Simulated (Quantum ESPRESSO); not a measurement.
# Energy-loss spectra of CaS (Oldhamite) at finite momentum

What would EELS show for CaS (Oldhamite) at finite q? The cell comes from an older database entry, whose edges can differ from later determinations, mostly by under a per cent.

Program: Quantum ESPRESSO 7.5. Level of theory: DFT, PBE, plane waves with norm-conserving potentials (PseudoDojo), scalar-relativistic, Liouville-Lanczos linear response at finite momentum transfer. Results are calculated unless marked as measured.

The database entry behind the starting cell differs from later determinations by our own check (0.1 to 0.3 % short, probably kX units), so it need not match the best structure at ambient conditions.

### 1. The structure

Symmetry: Fm-3m, No. 225, cubic system. The conventional cell has a = 5.686 Å, b = 5.686 Å, c = 5.686 Å, α = 90.00°, β = 90.00°, γ = 90.00°. Nearest to Ca lie 6 S at 2.84 Å. S has 6 Ca at 2.84 Å nearest. Farther neighbours and most contacts between anions are not listed.

### 2. Ground state

First the ground state: is it a metal or has it a gap?

This step: DFT, PBE, plane waves with norm-conserving potentials (PseudoDojo), scalar-relativistic, ground state (Quantum ESPRESSO 7.5).

Contents of scf.in:

```
&control
  calculation = 'scf'
  prefix = 'x'
  outdir = './tmp'
  pseudo_dir = './'
  verbosity = 'high'
/
&system
  ibrav = 0
  nat = 2
  ntyp = 2
  ecutwfc = 70
  occupations = 'smearing'
  smearing = 'fd'
  degauss = 0.003675
  nbnd = 12
/
&electrons
  conv_thr = 1e-09
  electron_maxstep = 100
/
ATOMIC_SPECIES
  Ca 1.0 Ca.upf
  S 1.0 S.upf
CELL_PARAMETERS angstrom
  0.000000000000 2.843000000000 2.843000000000
  2.843000000000 0.000000000000 2.843000000000
  2.843000000000 2.843000000000 0.000000000000
ATOMIC_POSITIONS crystal
  Ca 0.000000000000 0.000000000000 0.000000000000
  S 0.500000000000 0.500000000000 0.500000000000
K_POINTS automatic
  7 7 7 0 0 0
```

Launch:

```
$ mpirun -n 4 pw.x -nk 4 -in scf.in
```

The log of the run:

```text
for quantum simulation of materials; please cite

     using ibrav=0 with symmetry is DISCOURAGED, use correct ibrav instead

     G-vector sticks info
     --------------------
     sticks:   dense  smooth     PW     G-vecs:    dense   smooth      PW
     Sum        1111    1111    313                24357    24357    3839

     Using Slab Decomposition

     bravais-lattice index     =            0
     lattice parameter (alat)  =       7.5979  a.u.
[...]
hartree contribution      =      18.83854329 Ry
     xc contribution           =     -21.17332894 Ry
     ewald contribution        =     -70.20106092 Ry

     convergence has been achieved in   8 iterations

     XML data file, charge density, pseudopotentials, collected wavefunctions

                                        0.00s GPU  (     284 calls)

=------------------------------------------------------------------------------=
   JOB DONE.
=------------------------------------------------------------------------------=
[key lines of the parts left out:]
!    total energy              =     -99.81685854 Ry
the Fermi energy is     7.1655 ev
```

Wall time 9.5 s (4 MPI ranks of Arm Neoverse N1, shared host); peak memory 0.07 GiB.

This step gave:

| Property | Result |
| --- | --- |
| total energy | -99.82 Ry |
| gap on the k-mesh | 2.420 eV |
| direct gap on the mesh | 3.209 eV |

There is a gap, 2.42 eV on this mesh (points off the mesh can give less).

### 3. Ground state with the final occupations

With the gap or the metal settled, the ground state is repeated with the fitting occupations, and the later steps take its density.

scf.in: that of step 2 with these lines changed.

```diff
@@ -12,6 +12,3 @@
   ecutwfc = 70
-  occupations = 'smearing'
-  smearing = 'fd'
-  degauss = 0.003675
-  nbnd = 12
+  occupations = 'fixed'
 /
```

Launch:

```
$ mpirun -n 4 pw.x -nk 4 -in scf.in
```

The log of the run:

```text
[banner, memory and clock lines left out]

     using ibrav=0 with symmetry is DISCOURAGED, use correct ibrav instead

     G-vector sticks info

     bravais-lattice index     =            0
     lattice parameter (alat)  =       7.5979  a.u.
     unit-cell volume          =     310.1396 (a.u.)^3
     number of atoms/cell      =            2
     number of atomic types    =            2
     number of electrons       =        16.00
     number of Kohn-Sham states=            8
[...]
!    total energy              =     -99.81685853 Ry
     estimated scf accuracy    <          8.0E-10 Ry

     The total energy is the sum of the following terms:
     one-electron contribution =     -27.28098290 Ry
     hartree contribution      =      18.83852136 Ry
     xc contribution           =     -21.17333608 Ry
     ewald contribution        =     -70.20106092 Ry

     convergence has been achieved in  11 iterations

     XML data file, charge density, pseudopotentials, collected wavefunctions

                                        0.00s GPU  (     295 calls)
```

It took 8.3 s on 4 MPI ranks; peak memory 0.07 GiB.

### 4. Loss function, TDDFT

At finite momentum transfer the loss function −Im 1/ε shows plasmons and single-particle transitions.

This step: DFT, PBE, plane waves with norm-conserving potentials (PseudoDojo), scalar-relativistic, Liouville-Lanczos linear response at finite momentum transfer (Quantum ESPRESSO 7.5).

Contents of eels.in:

```
&lr_input
  prefix = 'x'
  outdir = './tmp'
  restart = .false.
/
&lr_control
  calculator = 'lanczos'
  itermax = 300
  q1 = 0.19197
  q2 = 0.0
  q3 = 0.0
  approximation = 'TDDFT'
  pseudo_hermitian = .true.
/
```

Contents of spectrum.in:

```
&lr_input
  prefix = 'x'
  outdir = './tmp'
  eels = .true.
  itermax0 = 300
  itermax = 20000
  extrapolation = 'osc'
  epsil = 0.02205
  units = 1
  start = 0.0
  end = 40
  increment = 0.08
/
```

Launch:

```
$ mpirun -n 4 turbo_eels.x -nk 4 -in eels.in
$ turbo_spectrum.x -in spectrum.in
```

The log of the run:

```text
[banner, memory and clock lines left out]

     IMPORTANT: XC functional enforced from input :
     Exchange-correlation= PBE
                           (   1   4   3   4   0   0   0)
     Any further DFT definition will be discarded

     G-vector sticks info

     I. Timrov, N. Vast, R. Gebauer, and S. Baroni,
     Electron energy loss and inelastic x-ray scattering cross sections
     from time-dependent density-functional perturbation theory
     Phys. Rev. B 88, 064301 (2013); ibid. 91, 139901 (2015).

     I. Timrov, N. Vast, R. Gebauer, and S. Baroni,
     to time-dependent density-functional perturbation theory
     Comp. Phys. Commun. 196, 460 (2015).

     O. Motornyi, N. Vast, I. Timrov, O. Baseggio, S. Baroni, and A. Dal Corso
     Electron energy loss spectroscopy of bulk gold with ultrasoft
     pseudopotentials and the Liouville-Lanczos method
     Phys. Rev. B  102, 035156 (2020).

     Using the TDDFT approximation

     Transferred momentum: q = (   0.19197   0.00000   0.00000  ) in units 2*pi/a

     G-vector sticks info

     bravais-lattice index     =            0
     lattice parameter (alat)  =       7.5979  a.u.
     unit-cell volume          =     310.1396 (a.u.)^3
     number of atoms/cell      =            2
     number of atomic types    =            2
     number of electrons       =        16.00
     number of Kohn-Sham states=            8
     kinetic-energy cutoff     =      70.0000  Ry
     charge density cutoff     =     280.0000  Ry
     Exchange-correlation= PBE
                           (   1   4   3   4   0   0   0)

     celldm(1)=   7.597850  celldm(2)=   0.000000  celldm(3)=   0.000000
     celldm(4)=   0.000000  celldm(5)=   0.000000  celldm(6)=   0.000000

     crystal axes: (cart. coord. in units of alat)
               a(1) = (   0.000000   0.707107   0.707107 )
               a(2) = (   0.707107   0.000000   0.707107 )
               a(3) = (   0.707107   0.707107   0.000000 )

     reciprocal axes: (cart. coord. in units 2 pi/alat)
               b(1) = ( -0.707107  0.707107  0.707107 )
               b(2) = (  0.707107 -0.707107  0.707107 )
               b(3) = (  0.707107  0.707107 -0.707107 )

     ./Ca.upf
     Pseudo is Norm-conserving + core correction, Zval = 10.0
     Generated using ONCVPSP code by D. R. Hamann
     Using radial grid of 1766 points,  6 beta functions with:
                l(1) =   0
                l(2) =   0
                l(3) =   1
                l(4) =   1
                l(5) =   2
                l(6) =   2

     ./S.upf
     Pseudo is Norm-conserving + core correction, Zval =  6.0
     Generated using ONCVPSP code by D. R. Hamann
     Using radial grid of 1146 points,  6 beta functions with:
                l(1) =   0
                l(2) =   0
                l(3) =   1
                l(4) =   1
                l(5) =   2
                l(6) =   2

     atomic species   valence    mass     pseudopotential
     Ca               10.00     1.00000     Ca( 1.00)
     S                 6.00     1.00000     S ( 1.00)

     48 Sym. Ops., with inversion, found

   Cartesian axes

     site n.     atom                  positions (alat units)
         1        Ca     tau(   1) = (   0.0000000   0.0000000   0.0000000  )
         2        S      tau(   2) = (   0.7071068   0.7071068   0.7071068  )

     number of k points=   140

     Number of k-points >= 100: set verbosity='high' to print them.

     Dense  grid:    24357 G-vectors     FFT dimensions: (  45,  45,  45)

     The potential is recalculated from file :

     Starting wfcs are    9 atomic wfcs

     Band Structure Calculation
     Davidson diagonalization with overlap

     ethr =  1.00E-11,  avg # of iterations = 19.9

     End of band structure calculation

     Number of k-points >= 100: set verbosity='high' to print the bands.

     highest occupied level (ev):     6.0888

     XML data file, pseudopotentials, collected wavefunctions

     bravais-lattice index     =            0
     lattice parameter (a_0)   =       7.5979  a.u.
     unit-cell volume          =     310.1396 (a.u.)^3
     number of atoms/cell      =            2
     number of atomic types    =            2
     kinetic-energy cut-off    =      70.0000  Ry
     charge density cut-off    =     280.0000  Ry
     Exchange-correlation= PBE
                           (   1   4   3   4   0   0   0)

     celldm(1)=    7.59785  celldm(2)=    0.00000  celldm(3)=    0.00000
     celldm(4)=    0.00000  celldm(5)=    0.00000  celldm(6)=    0.00000

     crystal axes: (cart. coord. in units of a_0)
               a(1) = (  0.0000  0.7071  0.7071 )
               a(2) = (  0.7071  0.0000  0.7071 )
               a(3) = (  0.7071  0.7071  0.0000 )

     reciprocal axes: (cart. coord. in units 2 pi/a_0)
               b(1) = ( -0.7071  0.7071  0.7071 )
               b(2) = (  0.7071 -0.7071  0.7071 )
               b(3) = (  0.7071  0.7071 -0.7071 )

     Atoms inside the unit cell:

   Cartesian axes

     site n.  atom      mass           positions (a_0 units)
        1     Ca      1.0000   tau( 1) = (    0.00000    0.00000    0.00000  )
        2     S       1.0000   tau( 2) = (    0.70711    0.70711    0.70711  )

      8 Sym.Ops. (no q -> -q+G )

                                    s                        frac. trans.

      isym =  1     identity

 cryst.   s( 1) = (     1          0          0      )
                  (     0          1          0      )
                  (     0          0          1      )

 cart.    s( 1) = (  1.0000000 -0.0000000  0.0000000 )
                  ( -0.0000000  1.0000000  0.0000000 )
                  ( -0.0000000  0.0000000  1.0000000 )

 cryst.   s( 2) = (    -1          0          0      )
                  (    -1          0          1      )
                  (    -1          1          0      )

 cart.    s( 2) = (  1.0000000  0.0000000 -0.0000000 )
                  ( -0.0000000 -1.0000000 -0.0000000 )
                  ( -0.0000000 -0.0000000 -1.0000000 )

 cryst.   s( 3) = (     0         -1          1      )
                  (     0          0          1      )
                  (    -1          0          1      )

 cart.    s( 3) = (  1.0000000 -0.0000000 -0.0000000 )
                  ( -0.0000000 -0.0000000  1.0000000 )
                  ( -0.0000000 -1.0000000  0.0000000 )

 cryst.   s( 4) = (     0          1         -1      )
                  (    -1          1          0      )
                  (     0          1          0      )

 cart.    s( 4) = (  1.0000000  0.0000000  0.0000000 )
                  ( -0.0000000  0.0000000 -1.0000000 )
                  ( -0.0000000  1.0000000 -0.0000000 )

 cryst.   s( 5) = (     0         -1          1      )
[...]
cart.    s( 5) = (  1.0000000 -0.0000000 -0.0000000 )
[...]
cryst.   s( 6) = (     0          1         -1      )
[...]
cart.    s( 6) = (  1.0000000  0.0000000  0.0000000 )
[...]
cryst.   s( 7) = (    -1          0          0      )
                  (    -1          1          0      )
                  (    -1          0          1      )

 cart.    s( 7) = (  1.0000000 -0.0000000  0.0000000 )
                  ( -0.0000000 -0.0000000 -1.0000000 )
                  ( -0.0000000 -1.0000000 -0.0000000 )

 cryst.   s( 8) = (     1          0          0      )
                  (     0          0          1      )
                  (     0          1          0      )

 cart.    s( 8) = (  1.0000000  0.0000000 -0.0000000 )
                  ( -0.0000000  0.0000000  1.0000000 )
                  ( -0.0000000  1.0000000  0.0000000 )

     G cutoff =  409.4301  (  24357 G-vectors)     FFT grid: ( 45, 45, 45)
     number of k points=   140
                       cart. coord. in units 2pi/a_0
        k(    1) = (   0.0000000   0.0000000   0.0000000), wk =   0.0058309
        k(    2) = (   0.1919700   0.0000000   0.0000000), wk =   0.0000000
        k(    3) = (   0.1010153   0.1010153  -0.1010153), wk =   0.0233236
        k(    4) = (   0.2929853   0.1010153  -0.1010153), wk =   0.0000000
        k(    5) = (   0.2020305   0.2020305  -0.2020305), wk =   0.0233236
        k(    6) = (   0.3940005   0.2020305  -0.2020305), wk =   0.0000000
        k(    7) = (   0.3030458   0.3030458  -0.3030458), wk =   0.0233236
        k(    8) = (   0.4950158   0.3030458  -0.3030458), wk =   0.0000000
        k(    9) = (   0.2020305  -0.0000000   0.0000000), wk =   0.0058309
        k(   10) = (   0.3940005  -0.0000000   0.0000000), wk =   0.0000000
        k(   11) = (   0.3030458   0.1010153  -0.1010153), wk =   0.0233236
        k(   12) = (   0.4950158   0.1010153  -0.1010153), wk =   0.0000000
        k(   13) = (   0.4040610   0.2020305  -0.2020305), wk =   0.0233236
        k(   14) = (   0.5960310   0.2020305  -0.2020305), wk =   0.0000000
        k(   15) = (  -0.2020305  -0.4040610   0.4040610), wk =   0.0233236
        k(   16) = (  -0.0100605  -0.4040610   0.4040610), wk =   0.0000000
[...]
k(  133) = (   0.6060915   0.4040610   0.0000000), wk =   0.0233236
        k(  134) = (   0.7980615   0.4040610   0.0000000), wk =   0.0000000
        k(  135) = (  -0.6060915   0.4040610   0.0000000), wk =   0.0233236
        k(  136) = (  -0.4141215   0.4040610   0.0000000), wk =   0.0000000
        k(  137) = (  -0.4040610   0.6060915  -0.0000000), wk =   0.0233236
        k(  138) = (  -0.2120910   0.6060915  -0.0000000), wk =   0.0000000
        k(  139) = (   0.4040610   0.6060915   0.0000000), wk =   0.0233236
        k(  140) = (   0.5960310   0.6060915   0.0000000), wk =   0.0000000

     ./Ca.upf
     Pseudo is Norm-conserving + core correction, Zval = 10.0
     Generated using ONCVPSP code by D. R. Hamann
     Using radial grid of 1766 points,  6 beta functions with:
                l(1) =   0
                l(2) =   0
                l(3) =   1
                l(4) =   1
                l(5) =   2
                l(6) =   2

     ./S.upf
     Pseudo is Norm-conserving + core correction, Zval =  6.0
     Generated using ONCVPSP code by D. R. Hamann
     Using radial grid of 1146 points,  6 beta functions with:
                l(1) =   0
                l(2) =   0
                l(3) =   1
                l(4) =   1
                l(5) =   2
                l(6) =   2

     LANCZOS LINEAR-RESPONSE SPECTRUM CALCULATION

     Using the pseudo-Hermitian Lanczos algorithm

     Number of Lanczos iterations =    300

     Lanczos iteration:      1
     alpha(00000001)=  0.000000
     beta (00000001)=  0.425305
     gamma(00000001)=  0.425305
     z1=       1  0.000000000000000E+00  0.000000000000000E+00

     Lanczos iteration:      2
     alpha(00000002)=  0.000000
     beta (00000002)=  4.799046
     gamma(00000002)=  4.799046
     z1=       1  0.886228690525969E-01  0.258687409416696E-16

     Lanczos iteration:      3
     alpha(00000003)=  0.000000
     beta (00000003)= 19.128435
     gamma(00000003)= 19.128435
     z1=       1  0.000000000000000E+00  0.000000000000000E+00

     Lanczos iteration:      4
     alpha(00000004)=  0.000000
     beta (00000004)= 29.275552
     gamma(00000004)= 29.275552
     z1=       1 -0.579055461758189E-01  0.550354539582281E-15

     Lanczos iteration:      5
     alpha(00000005)=  0.000000
     beta (00000005)= 34.315834
     gamma(00000005)= 34.315834
     z1=       1  0.000000000000000E+00  0.000000000000000E+00

     Lanczos iteration:      6
     alpha(00000006)=  0.000000
     beta (00000006)= 38.051361
     gamma(00000006)= 38.051361
     z1=       1  0.522209221253149E-01 -0.104214324601161E-14

     Lanczos iteration:      7
     alpha(00000007)=  0.000000
     beta (00000007)= 36.621902
     gamma(00000007)= 36.621902
     z1=       1  0.000000000000000E+00  0.000000000000000E+00

     Lanczos iteration:      8
     alpha(00000008)=  0.000000
     beta (00000008)= 37.729021
     gamma(00000008)= 37.729021
     z1=       1 -0.506885532759648E-01  0.174845039744812E-14

     Lanczos iteration:      9
     alpha(00000009)=  0.000000
     beta (00000009)= 34.605276
     gamma(00000009)= 34.605276
     z1=       1  0.000000000000000E+00  0.000000000000000E+00

     Lanczos iteration:     10
     alpha(00000010)=  0.000000
     beta (00000010)= 35.299827
     gamma(00000010)= 35.299827
     z1=       1  0.496912182695703E-01 -0.277140657978430E-14

[... 280 further cycles ...]
     Lanczos iteration:    291
     alpha(00000291)=  0.000000
     beta (00000291)= 35.994331
     gamma(00000291)= 35.994331
     z1=       1  0.000000000000000E+00  0.000000000000000E+00

     Lanczos iteration:    292
     alpha(00000292)=  0.000000
     beta (00000292)= 36.278981
     gamma(00000292)= 36.278981
     z1=       1 -0.460791223386504E-02  0.112008876968995E-13

     Lanczos iteration:    293
     alpha(00000293)=  0.000000
     beta (00000293)= 36.061569
     gamma(00000293)= 36.061569
     z1=       1  0.000000000000000E+00  0.000000000000000E+00

     Lanczos iteration:    294
     alpha(00000294)=  0.000000
     beta (00000294)= 36.154225
     gamma(00000294)= 36.154225
     z1=       1  0.459610310525756E-02 -0.119210861768692E-13

     Lanczos iteration:    295
     alpha(00000295)=  0.000000
     beta (00000295)= 36.003348
     gamma(00000295)= 36.003348
     z1=       1  0.000000000000000E+00  0.000000000000000E+00

     Lanczos iteration:    296
     alpha(00000296)=  0.000000
     beta (00000296)= 36.299911
     gamma(00000296)= 36.299911
     z1=       1 -0.455855381826559E-02  0.126457404359514E-13

     Lanczos iteration:    297
     alpha(00000297)=  0.000000
     beta (00000297)= 35.968435
     gamma(00000297)= 35.968435
     z1=       1  0.000000000000000E+00  0.000000000000000E+00

     Lanczos iteration:    298
     alpha(00000298)=  0.000000
     beta (00000298)= 36.326166
     gamma(00000298)= 36.326166
     z1=       1  0.451366230844828E-02 -0.134226122412859E-13

     Lanczos iteration:    299
     alpha(00000299)=  0.000000
     beta (00000299)= 35.848037
     gamma(00000299)= 35.848037
     z1=       1  0.000000000000000E+00  0.000000000000000E+00

     Lanczos iteration:    300
     alpha(00000300)=  0.000000
     beta (00000300)= 36.224948
     gamma(00000300)= 36.224948
     z1=       1 -0.446669889679836E-02  0.142678532493697E-13
     End of Lanczos iterations

     Finished linear response calculation...

                                        0.00s GPU  (     150 calls)
                                        0.00s GPU  (    2700 calls)

     US routines

     EELS routines
                                        0.00s GPU  (     150 calls)
```

The job ended after 5.4 min (4 MPI ranks; peak memory 0.15 GiB; 21 min of CPU time).

Numbers from this step:

- f-sum rule violated by: 37.86 %
- centre of weight of the strongest loss peak in the window: 16.13 eV

[end of part 1 of 2]

[Machine, clock, banner and «Message from routine» lines are left out of the logs.]

[Logs are printed without paths, hosts, clocks, repeated set-up lines and the standing remarks that a program may print on its own settings, such as how far it seeks lower states.]

[Hosts, paths, dates, database ids (printed as entryN), source tags and the programs' standing remarks are cut or masked in the printed files.]
